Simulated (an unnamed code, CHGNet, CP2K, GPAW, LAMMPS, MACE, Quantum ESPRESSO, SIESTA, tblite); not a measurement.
# How far do other methods lie from plane waves? Glassy 62SiO2-21K2O-18CaO (mol %) (110 atoms)

Aim: forces, pressure and gap of glassy 62SiO2-21K2O-18CaO (mol %) (110 atoms) at one geometry, from other programs and methods, against plane-wave PBE.

Results are calculated, not measured.

**1. The structure**

The cell holds 110 atoms (24 Si, 16 K, 7 Ca and 63 O), with edges of 11.83, 11.83 and 11.83 Å. Recipe: 110 atoms (24 Si, 16 K, 7 Ca, 63 O) placed at random at 2.52 g/cm³, melted at 4000 K for 10 ps at fixed volume with the Morse and Coulomb pair potential with partial charges (Pedone, Malavasi, Menziani, Cormack and Segre, J. Phys. Chem. B 110, 11780 (2006)). Quenched from 4000 K to 300 K at 10 K/ps and fixed volume, held 10 ps at zero pressure. The density is 2.59 g/cm³.

**2. The reference input**

Quantum ESPRESSO 7.5: Kohn-Sham DFT, PBE, SSSP efficiency 1.3.0 pseudopotentials, plane waves. Its input, pw.in:

```
&control
  calculation = 'scf'
  pseudo_dir = './pseudo'
  outdir = './tmp'
  disk_io = 'none'
  tprnfor = .true.
  tstress = .true.
/
&system
  ibrav = 0
  nat = 110
  ntyp = 4
  ecutwfc = 60
  ecutrho = 480
  nosym = .true.
  occupations = 'smearing'
  smearing = 'fd'
  degauss = 0.003675
/
&electrons
  conv_thr = 5.5e-07
  electron_maxstep = 100
  mixing_beta = 0.4
  mixing_mode = 'plain'
  diagonalization = 'david'
/
ATOMIC_SPECIES
Si 28.085 Si.upf
K 39.098 K.upf
Ca 40.078 Ca.upf
O 15.999 O.upf
CELL_PARAMETERS angstrom
11.83285 0.00000 0.00000
0.00000 11.83285 0.00000
0.00000 0.00000 11.83285
ATOMIC_POSITIONS crystal
Si 0.94377 0.46350 0.20048
Si 0.16916 0.78455 0.39691
Si 0.96069 0.94286 0.32980
Si 0.27915 0.60281 0.71624
[... 104 atom lines left out ...]
O 0.93679 0.52537 0.07740
O 0.75699 0.86763 0.12058
K_POINTS gamma
```

```console
$ OMP_NUM_THREADS=1 mpirun -np 2 pw.x -in pw.in > output.txt
```

Run time: 13 min. Hardware: 2 MPI ranks of Arm Neoverse V2, shared host; peak memory 5.4 GiB.

It converged with an r.m.s. force component of 1.5 eV/Å and a pressure of 6.5 GPa.

Its highest filled and lowest empty levels lie 2.23 eV apart on its k-points.

**3. The other programs**

- CHGNet: machine-learned potential, published weights.
- CP2K 2026.2: Gaussian basis with GTH pseudopotentials and a plane-wave density; labels give functional, basis (MOLOPT sets; SR short-range, UZH the newer set with its own potentials), grid cutoff/relative cutoff and solver (OT: orbital transformation; TRS4, TC2, SIGN: linear-scaling purification with its sparsity filter), or its built-in tight binding.
- GPAW 26.7.0: PAW with atomic orbitals (LCAO), plane waves or a real-space grid of spacing h.
- MACE: machine-learned potential, published weights.
- SIESTA 5.4.2: numerical atomic orbitals, whose automatically made sets are far from complete, with PseudoDojo norm-conserving potentials that we converted to its format (checked against plane waves on the same files for H, C, O, Si, Ge and Ca alone); labels give functional, basis size, energy shift and mesh cutoff.
- tblite 0.8.0: extended tight binding, driven from Python.

All use the same cell and atoms, and the electronic-structure runs the same k-mesh.

**4. All runs compared**

Differences are against the reference: forces as r.m.s. over components, share as that over the reference's r.m.s. force, slope as the fitted ratio of a run's forces to the reference's.

| run | Δ force, r.m.s. (meV/Å) | share (%) | slope | Δ pressure (GPa) | Δ gap (eV) | cores | CPU time | memory (GiB) |
| --- | --- | --- | --- | --- | --- | --- | --- | --- |
| reference | - | - | - | - | - | 2 | 25 min | 5.4 |
| CHGNet 0.3.0 potential | 136 | 9.35 | 0.967 | 0.175 | - | - | - | - |
| CHGNet r2SCAN potential | 332 | 22.9 | 0.805 | -3.50 | - | - | - | - |
| CP2K PBE, DZVP-MOLOPT-SR, 210/50 Ry, OT DIIS (coarse) | 187 | 12.8 | 0.960 | 0.290 | -0.121 | - | - | - |
| CP2K PBE, DZVP-MOLOPT-SR, 600/50 Ry, OT DIIS | 131 | 9.00 | 0.965 | -0.0219 | -0.106 | - | - | - |
| CP2K PBE, DZVP-MOLOPT-SR, 600/50 Ry, TRS4 filter 1e-07, SCF 1e-07 | 136 | 9.32 | 0.965 | -0.0073 | - | - | - | - |
| GPAW PBE, LCAO dzp, h 0.18 Å | 341 | 23.5 | 1.178 | - | -0.384 | - | - | - |
| GPAW PBE, LCAO sz(dzp), h 0.18 Å (coarse) | 1381 | 94.9 | 1.607 | - | -0.467 | - | - | - |
| GPAW PBE, LCAO szp(dzp), h 0.18 Å (coarse) | 372 | 25.6 | 1.172 | - | -0.670 | - | - | - |
| MACE MPA-0 medium potential | 74.7 | 5.13 | 0.984 | 0.150 | - | - | - | - |
| SIESTA PBE, DZ, shift 0.01 Ry, mesh 500 Ry (coarse) | 1038 | 71.4 | 1.499 | 10.0 | -0.602 | - | - | - |
| SIESTA PBE, DZP, shift 0.01 Ry, mesh 500 Ry | 248 | 17.0 | 1.090 | 2.59 | -0.842 | - | - | - |
| SIESTA PBE, SZP, shift 0.01 Ry, mesh 500 Ry (coarse) | 452 | 31.1 | 1.206 | 6.25 | -1.05 | - | - | - |
| tblite GFN1-xTB | 1048 | 72.0 | 0.999 | 0.347 | - | - | - | - |

Rows marked coarse were listed beforehand as settings not expected to be converged; some can still land near the reference.

CPU time is summed over cores on shared hosts, so it is rough.

**5. What came out**

Forces lie from 5.1 % (MACE MPA-0 medium potential) to 95 % (GPAW PBE, LCAO sz(dzp), h 0.18 Å, coarse) of the reference's r.m.s. force of 1.5 eV/Å away from it. The PBE runs in local orbitals, coarse settings apart, differ by 9.0 % (CP2K PBE, DZVP-MOLOPT-SR, 600/50 Ry, OT DIIS) to 23 % (GPAW PBE, LCAO dzp, h 0.18 Å); basis, grid and potentials can all enter. Tight binding differs by 72 % (tblite GFN1-xTB); it is another model, with fitted parameters of its own, and the xTB methods hold dispersion. Machine-learned potentials differ by 5.1 % (MACE MPA-0 medium potential) to 23 % (CHGNet r2SCAN potential); they were trained on other programs' data, some at another functional.

Runs with settings chosen to be coarse differ by 13 % (CP2K PBE, DZVP-MOLOPT-SR, 210/50 Ry, OT DIIS) to 95 % (GPAW PBE, LCAO sz(dzp), h 0.18 Å), their programs' other errors included. SIESTA PBE, SZP, shift 0.01 Ry, mesh 500 Ry stiffens the forces by a factor of 1.21 while following their directions (correlation 0.982); the slopes of the 3 SIESTA runs lie between 1.09 and 1.50. From CP2K PBE, DZVP-MOLOPT-SR, 210/50 Ry, OT DIIS to the finer CP2K PBE, DZVP-MOLOPT-SR, 600/50 Ry, TRS4 filter 1e-07, SCF 1e-07 the share falls from 13 to 9.3 %. Pressures at PBE, coarse settings apart, lie -0.02 to +2.59 GPa from the reference's. Gaps at PBE, coarse settings apart, lie -0.84 to -0.11 eV from the reference's.

Caveats: Periodic xTB results under one method name differ between programs and library versions. The reference's pressure holds the uncorrected Pulay stress of its 60 Ry basis, so small pressure differences may be the reference's own error. Machine-learned potentials mimic data converged in k, so the reference's own k-point error enters their differences. The quench rate of 10 K/ps is many orders above laboratory rates, so the cell is likely richer in defects and strain than a real sample. The network of bonds at the start is that of the classical potential that made the cell, and needn't be the one that DFT or experiment would give. The reference's stress is far from hydrostatic: its diagonal is 8.6, 6.5, 4.5 GPa, compression counted positive. The electronic-structure runs sample only Γ, in a cell whose shortest periodic width is 12 Å. Where levels are smeared, the DFT runs use Fermi–Dirac occupations at 580 K (0.05 eV), and energies are free energies. The reference's cutoffs and mesh weren't converged further here.

[Logs are printed without paths, hosts, clocks, repeated set-up lines and the standing remarks that a program may print on its own settings, such as how far it seeks lower states.]

[Hosts, paths, dates, database ids (printed as entryN), source tags and the programs' standing remarks are cut or masked in the printed files.]

[Cells were taken only where this reference lay near another plane-wave run.]
